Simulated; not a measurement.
# Be2C (Fm-3m): V_Be-P_C, q = 0, part 2 of 3

Aim: the structure, spin and electronic states of V_Be-P_C in Be2C (Fm-3m) with charge 0. The model is a cell of 81 host atoms with 1 site emptied and P put on another atom's site.

Plane-wave PAW DFT, PBE, LDA and PBEsol; relaxation and single points of a defect supercell.

So far: Set-up; Relaxing the atoms, PBE.

### Step 3. Single point on the relaxed structure

Level of this step: plane-wave PAW DFT, PBE; single point of a neutral defect supercell on the structure relaxed with PBE.

The relaxed structure is kept and the sampling changed to a 2×2×2 shifted mesh. This run also reports how far each state near the gap is spread, and the spin density at the nuclei.

The sampling is now a 2×2×2 shifted mesh.

File q0_M1.point/input.yaml:

```yaml
crystal:
  checkpoint: "../q0_M1.relax.run"
  host: checkpoint
basis:
  ecutwfc: 420
  xc_grid: 2
hamiltonian:
  xc: pbe
kpoints:
  mp_grid: { grid: [2, 2, 2], shift: [0.5, 0.5, 0.5] }
magnetization:
  spin_polarized: true
  initial_magnetization: 1
  spin_locking: { lock_magnetization: hard }
scf:
  occupations: { method: fermi_dirac, width: 0.01 }
  max_iter: 60
output:
  forces: true
  eigenvalues: true
  charged_corrections:
    epsilon: 6.98
    static_epsilon: 14.93
    defect_position: [0.375, 0.541667, 0.375]
  eigenstates: { localisation: true }
  populations: true
  efg: {}
  band_densities: [{ bands: [v1, v1] }, { bands: [c1, c1] }]
  write_density: true
  write_potential: true
  volumetric_format: npy
checkpoint:
  read: "../q0_M1.relax.run"
  write: "../q0_M1.point.run"
  compress: false
  write_wavefunctions: false
  write_every: 100000
```

Started as:

```
> dft run input.yaml --threads 2 --pin off --max-ram 3768MiB --backend cpu --events-out ev --progress --plain --runs-dir out
```

Numbers of over 12 decimals in the logs are rounded to 6 here.

The log of the run:

```text
[...]
Warning: at least one further symmetry operation maps every atom of the structure, as the run holds it, onto an atom to within 2.36e-5 (fractional), and is not used: no operation is sought that the atoms, as the run holds them, miss by more than 2.00e-5, [...]
crystal.checkpoint: the structure is that of <dir>, a `relax` run, at its step 10: its result, under pbe at a charge of 0 e; 80 atoms read, 0 with a starting moment; crystal.structure_sha256 for this input is
[...]
Crystal: 80 atoms, lattice volume = 547.374 Å³
Basis set: ecut = 420 eV, 10777 PW (Γ), exchange–correlation on 128×128×128 points (8 copies of the dense FFT grid, shifted against one another)
Bands: 188, of which v1, the nominal top of the filled ones, is band 108 counted from 1 (107 counted from 0)
Symmetry: 1 space group operations
[...]
k-points: 4 of 8 (time reversal used)
[...]
Stability of the state it starts from, as read at its close in the collinear treatment: not read negative (Ritz values of 1 − χ₀K, real part plus size of imaginary part, from 0.90 to 2.0, by its mixing steps under no symmetry); [...]
Starting moments: Σ|m| = 1 μB on 80 of 80 sites; this step starts from the density that it was given
[...]
iter 1 solved again at ethr=2.63e-4 eV; its pass at ethr=3.10e-3 eV (dr2=5.65e-1 eV) is discarded
SCF iter   1: F=—  HF=-12212.356434 eV  |F-HF|=—  |Δ(HF+E_count)|=         —  Δρ=4.98e-3 (↑4.53e-3 ↓4.98e-3)  dr2=5.66e-1  dr2_m=7.95e-3  M=1.000 μB ∫|m|=1.103 μB  β_m=0.30  ethr=2.63e-4  ⟨swp⟩=11.8  Hψ=11780  notcnv=0  defer=8
[...]
spin=Collinear: Kerker preconditioning applied to the charge; magnetization (m = ρ↑ − ρ↓) channel mixes plain (no charge-response kernel on spin).
SCF iter   2: F=—  HF=-12212.256153 eV  |F-HF|=—  |Δ(HF+E_count)|=   1.00e-1  Δρ=3.20e-3 (↑2.75e-3 ↓3.20e-3)  dr2=2.23e-1  dr2_m=4.62e-3  M=1.000 μB ∫|m|=1.099 μB  β_m=0.54  ethr=2.63e-4  ⟨swp⟩=1.1  Hψ=1737  notcnv=0  defer=10
[...]
SCF iter   9: F=-12212.200344 eV  HF=-12212.200344 eV  |F-HF|=1.69e-9  |Δ(HF+E_count)|=   1.22e-9  Δρ=2.41e-7 (↑2.20e-7 ↓2.41e-7)  dr2=2.46e-9  dr2_m=6.39e-11  M=1.000 μB ∫|m|=1.086 μB  ethr=2.28e-11  ⟨swp⟩=6.5  Hψ=5920  notcnv=0
SCF 1 converged in 9 iterations: F = -12212.200344 eV  dr2 = 2.46e-9
[...]
SCF converged after 9 iterations
[...]
Magnetization: 1.0000 μB (108.0000 up, 107.0000 down)
Absolute magnetization: 1.0879 μB (∫|ρ↑−ρ↓|, with the PAW one-centre terms)
[...]
Per-site moments (μB) at R_I (Å): [(0.00121318, 0.721542), (-0.000174551, 0.767475), (0.015200, 0.767393), [... 77 left out ...]
Free energy (F): -12212.200344 eV
[...]
Internal energy: -12212.197258 eV  (E = F + TS)
E sigma→0 (E₀):  -12212.198801 eV
Entropy (-TS):   -0.003086 eV (-0.039 meV/atom)
Fermi energy:    9.358063 (↑ 10.383732, ↓ 9.227669) eV
[...]
--- Forces (eV/Å), atoms counted from 1 ---
  atom   1  Be    -0.19697035    -0.17451495     0.00083716
  atom   2  Be     0.00280349     0.02048966    -0.05580368
  [... 7 atoms left out ...]
  atom  10  Be    -0.06651988    -0.07836359     0.08438208
  [... 2 atoms left out ...]
  atom  13  Be    -0.04194546    -0.01777729     0.08249158
  [... 9 atoms left out ...]
  atom  23  Be     0.07220434     0.03486338    -0.15052520
  [... 13 atoms left out ...]
  atom  37  Be    -0.06345639    -0.03478022     0.19092214
  [... 3 atoms left out ...]
  atom  41  C      0.27600453     0.35490582     0.24803382
  [... 2 atoms left out ...]
  atom  44  C     -0.32212107    -0.16897594     0.15951987
  [... 1 atom left out ...]
  atom  46  Be     0.03711374     0.01400260    -0.10026347
  [... 2 atoms left out ...]
  atom  49  Be     0.08025662     0.05098185    -0.10729871
  atom  50  P     -0.21258061     0.24200450    -0.25842124
  [... 17 atoms left out ...]
  atom  68  C      0.32460492    -0.31022687    -0.36937012
  [... 12 atoms left out ...]
  max |Σ_I F_I| component: 1.12e-5 eV/Å
--- PAW observables at the nuclei: V_zz in 10²¹ V/m², potentials from the cell's mean, atoms counted from 1 ---
  [... 18 lines on atoms farther from the defect left out ...]
  atom  10  Be V_zz =    -0.245235   η = 0.7394   by run symmetry: allowed
            electrostatic potential = -244.849306 V   contact ρ = 238.722981 e/Å³   contact ρ_s (e/Å³): all electrons -0.007940, valence -0.007545
  [... 4 lines on atoms farther from the defect left out ...]
  atom  13  Be V_zz =    +0.264633   η = 0.8218   by run symmetry: allowed
[...]
atom  23  Be V_zz =    +0.260886   η = 0.1686   by run symmetry: allowed
[...]
atom  37  Be V_zz =    -0.241142   η = 0.8153   by run symmetry: allowed
[...]
atom  41  C  V_zz =    -1.178017   η = 0.1848   by run symmetry: allowed
[...]
atom  44  C  V_zz =    -0.616269   η = 0.6085   by run symmetry: allowed
[...]
atom  46  Be V_zz =    +0.294962   η = 0.0298   by run symmetry: allowed
[...]
atom  49  Be V_zz =    +0.250381   η = 0.1702   by run symmetry: allowed
[...]
atom  50  P  V_zz =    -1.083497   η = 0.8187   by run symmetry: allowed
[...]
atom  68  C  V_zz =    -0.769912   η = 0.4217   by run symmetry: allowed
[...]
--- Band table (eV; the first three rows and the last of 8) ---
[...]
[... further k-points left out ...]
--- Löwdin populations: 80 sites ---
  site symbol       q [e]    m [muB]
     0     Be      0.5426    -0.0010
     1     Be      0.5509    -0.0012
  [... 7 atoms left out ...]
     9     Be      0.5508    -0.0011
  [... 2 atoms left out ...]
    12     Be      0.5503    -0.0012
  [... 9 atoms left out ...]
    22     Be      0.5491    -0.0012
  [... 13 atoms left out ...]
    36     Be      0.5507    -0.0011
  [... 3 atoms left out ...]
    40      C      6.3042     0.0383
  [... 2 atoms left out ...]
    43      C      6.2769     0.0794
  [... 1 atom left out ...]
    45     Be      0.5491    -0.0012
  [... 2 atoms left out ...]
    48     Be      0.5490    -0.0013
    49      P      6.6618     0.0877
  [... 17 atoms left out ...]
    67      C      6.2932     0.0630
  [... 12 atoms left out ...]
  spilling = 0.074530 (of n_electrons = 215.000000)
--- Band densities, each state counted as filled ---
  window                                       electrons  max residual (eV)  cut levels
  bands: [v1, v1]                    1.000000 + 1.000000             5.3e-5           0
  bands: [c1, c1]                    1.000000 + 1.000000             6.9e-5           0
```

The job ended after 2.8 min (2 threads of Arm Neoverse V1, shared host; peak memory 1.8 GiB; 5.6 min of CPU time).

Reading the cycles: dr2 is the Hartree energy of the density residual (eV), the measure of convergence; HF is the Harris–Foulkes estimate of the energy, which meets the free energy F at convergence.

Under PBE at a 2×2×2 shifted mesh the largest force component on this structure is 0.37 eV/Å, so it isn't at rest in these settings.

From eigenstates.tsv, first k-point; energies on the run's zero. The participation number counts the atoms that a state is spread over, of 80; bands count from 0.

```
spin  band  energy (eV)  occupation  participation  largest share on  share
down   100        8.264        1.00           44.6               C53   0.06
down   101        8.278        1.00           43.9               C77   0.05
down   102        8.331        1.00           38.5               C41   0.07
down   103        8.628        1.00           38.3               C68   0.08
down   104        8.713        1.00           36.7               C44   0.08
down   105        8.752        1.00           39.3               C41   0.08
down   106        9.482        0.00           41.9               C68   0.06
down   107        9.563        0.00           38.7               C44   0.07
down   108       11.883        0.00           77.2              Be10   0.02
down   109       11.903        0.00           77.6               C27   0.02
down   110       11.921        0.00           77.5                C3   0.02
  up   102        8.303        1.00           37.5               C41   0.07
  up   103        8.573        1.00           38.2               C68   0.08
  up   104        8.646        1.00           35.4               C44   0.08
  up   105        8.729        1.00           39.5               C41   0.08
  up   106        9.419        1.00           42.6               C68   0.06
  up   107        9.489        1.00           40.6               C44   0.07
  up   108       11.875        0.00           77.2              Be28   0.02
  up   109       11.895        0.00           77.6               C56   0.02
  up   110       11.911        0.00           77.5                C3   0.02
  up   111       12.836        0.00           67.5              Be13   0.03
  up   112       12.873        0.00           69.2               P50   0.04
```

Valence electrons by atom (Löwdin), nearest atoms first, with the excess over far atoms of the same element, which can also hold differences between inequivalent host sites (the log counts sites from 0):

```
atom  distance from the centre (Å)  electrons  excess
 P50                          0.81      6.662       -
Be10                          1.93      0.551   0.001
Be37                          1.94      0.551   0.001
Be13                          1.95      0.550   0.000
 C44                          2.47      6.277  -0.001
Be23                          2.48      0.549  -0.001
 C41                          2.48      6.304   0.026
Be49                          2.48      0.549  -0.001
```

The largest moments in the atoms' spheres: C44 0.04, C30 0.04, P50 0.04, C68 0.03, C6 0.03, C12 0.03 μB.

Contact couplings A = (2/3) μ0 ge μB gN μN ρs / (2S h), for each element's most abundant magnetic isotope:

```
atom  isotope  distance from the centre (Å)  contact spin density (e/Å³)  A (MHz)
 P50      31P                          0.81                        0.113     30.4
 C44      13C                          2.47                       0.0296      4.9
 C30      13C                          3.85                       0.0272      4.5
  C6      13C                          3.85                       0.0230      3.8
 C68      13C                          2.49                       0.0224      3.7
 C33      13C                          3.85                       0.0182      3.0
 C12      13C                          4.93                       0.0168      2.8
 C39      13C                          4.93                       0.0161      2.7
 C27      13C                          3.22                       0.0157      2.6
 C15      13C                          4.93                       0.0152      2.5
```

Spin density in the bc plane at fractional x = 0.375, through the centre, with atoms of Be and C and P within 0.45 Å of it.

Ten even steps from '0' (-0.10 × 1e-2 e/Å³) to '9' (3.23 × 1e-2 e/Å³), each cell a mean:
```
84100013641000013420000125
77310001353100001332000002
24210000122100000121000000
11100000001000000001000000
00000121000000000000000000
00001354100000121000000110
00001267200000133100001232
10000125521000135200000245
41000002895100013431000024
33100001475200001342100001
11100000122100000122100000
00000000000000000000000000
00000000000001221000000000
00000110000013552000001210
00001232000013663000001352
10000145100002452000000366
43100024421000232232100135
33210001342100012344210002
12100000122100001234210000
00000000001000000012100000
00000000000000000001000000
00000111000000111000001221
00000134100000132000002474
10000025300000135200001388
```
Columns run along b (9.2 Å), rows up along c (9.2 Å). Atoms in or near the plane, at fractional coordinates: Be at (0.08, 0.08), C at (0.00, 0.00), Be at (0.09, 0.41), C at (0.00, 0.33), Be at (0.09, 0.75), C at (0.00, 0.67), Be at (0.41, 0.08), C at (0.33, 0.00), C at (0.33, 0.33), Be at (0.41, 0.75), C at (0.33, 0.68), Be at (0.75, 0.06), C at (0.67, 0.00), Be at (0.75, 0.42) and more.

Electrostatic potential energy in the bc plane at fractional x = 0.375, through the centre, with atoms of Be and C and P within 0.45 Å of it. With pseudopotentials it is smooth inside the atoms' cores, unlike the true potential.

Ten even steps from '_' (-42 eV) to '@' (11 eV), each cell a mean:
```
__++%%@@@@@@%%==__..**@@@@@@@@##::__--%%@@%%@@@@**..
==**%%@@@@@@@@%%**++##@@@@@@@@@@%%==++%%@@@@@@@@@@##
%%%%@@@@@@@@@@@@@@%%%%@@@@@@@@@@@@%%%%%%@@@@@@@@@@@@
%%####%%@@@@@@@@@@####%%@@@@@@@@@@%%####%%@@@@@@@@@@
%%++--++%%@@@@@@@@**====##@@@@@@@@%%**==++##@@@@@@@@
%%++::::**%%%%%%%%##==::==%%@@@@%%%%**--::++%%@@@@@@
####++==**%%##==++####++++%%%%##++**%%**==++%%%%**++
::##%%##%%%%##::__==%%%%%%%%%%**....++%%%%##%%%%==__
__==%%@@@@@@@@**::--##@@@@@@@@%%--__--%%@@@@@@@@**..
==**%%@@@@@@@@@@%%##%%@@@@@@@@@@%%++++%%@@@@@@@@@@##
%%%%@@@@@@%%%%@@@@@@@@@@@@@@@@@@@@@@%%%%@@@@@@@@@@@@
%%##%%%%@@%%%%@@@@@@@@@@@@@@@@@@@@@@####%%%%@@@@@@@@
%%++==++%%@@@@@@@@@@@@@@@@@@@@@@@@%%**====##@@@@@@@@
%%++::::**@@@@@@@@@@@@@@@@@@##**##%%##==--++%%@@@@@@
####++--**%%%%##%%@@@@@@@@%%++....==####****%%%%**++
::##%%####%%##::::##@@@@@@@@**______==%%%%%%%%%%==__
__++%%@@@@@@%%--__--%%@@@@@@%%--____..**@@@@@@@@**..
==**%%@@@@@@@@%%++++%%@@@@@@@@##==::--**@@@@@@@@@@##
%%%%@@@@@@@@@@@@%%%%%%@@@@@@@@@@%%####%%@@@@@@@@@@@@
%%####%%@@@@@@@@@@%%##%%@@@@@@@@@@%%%%%%%%@@@@@@@@@@
%%++==**%%@@@@@@%%**====##@@@@@@@@@@##++**%%@@@@@@@@
%%++::--**@@@@@@@@##==::==%%@@@@@@@@##==--**%%@@@@@@
####++==**%%##++**%%##++++##%%##**##%%**--++%%%%**++
::##%%%%%%%%##..__==%%%%%%%%%%++....**%%####%%%%--__
```
Columns run along b (9.2 Å; values clipped at the 3rd and 97th percentile), rows up along c (9.2 Å). Atoms in or near the plane, at fractional coordinates: Be at (0.08, 0.08), C at (0.00, 0.00), Be at (0.09, 0.41), C at (0.00, 0.33), Be at (0.09, 0.75), C at (0.00, 0.67), Be at (0.41, 0.08), C at (0.33, 0.00), C at (0.33, 0.33), Be at (0.41, 0.75), C at (0.33, 0.68), Be at (0.75, 0.06), C at (0.67, 0.00), Be at (0.75, 0.42) and more.

Valence density in the bc plane at fractional x = 0.375, through the centre, with atoms of Be and C and P within 0.45 Å of it. It is the smooth field of the valence electrons, not physical close to the nuclei.

Ten even steps from '0' (0.1 e/Å³) to '9' (1.7 e/Å³), each cell a mean:
```
96311137995211248984211259
76310013675210124774210125
33210001233210012343210012
12111001112110001122110001
11011111111111111111111111
21001234321011233210011232
42101357742111356531112456
85211258974211369963112479
96311136874211147984211259
76310012443210014664210125
33210001111100001233210012
12110000000000001111110001
11011110000001111110111111
21001222100001233211012232
42111345410001333432112466
85211358852001331243112479
96311247974101232233211259
76310124774200123343210125
33210012343210012333210012
12110001122110001122110001
11111111111111111111111111
21001223211011222210011232
42111356642111356531012466
85211258974111369963112479
```
Columns run along b (9.2 Å), rows up along c (9.2 Å). Atoms in or near the plane, at fractional coordinates: Be at (0.08, 0.08), C at (0.00, 0.00), Be at (0.09, 0.41), C at (0.00, 0.33), Be at (0.09, 0.75), C at (0.00, 0.67), Be at (0.41, 0.08), C at (0.33, 0.00), C at (0.33, 0.33), Be at (0.41, 0.75), C at (0.33, 0.68), Be at (0.75, 0.06), C at (0.67, 0.00), Be at (0.75, 0.42) and more.

(Part 2 of 3 ends here.)

[Logs are printed without paths, hosts, clocks, repeated set-up lines and the standing remarks that a program may print on its own settings, such as how far it seeks lower states.]

[Hosts, paths, dates, database ids (printed as entryN), source tags and the programs' standing remarks are cut or masked in the printed files.]

[A defect's name tells the site on which it was built; relaxed atoms can leave that site.]

[For some hosts the program warned that the k-mesh of the response run may be too coarse for force constants and the static dielectric constant; such warnings are not shown here.]
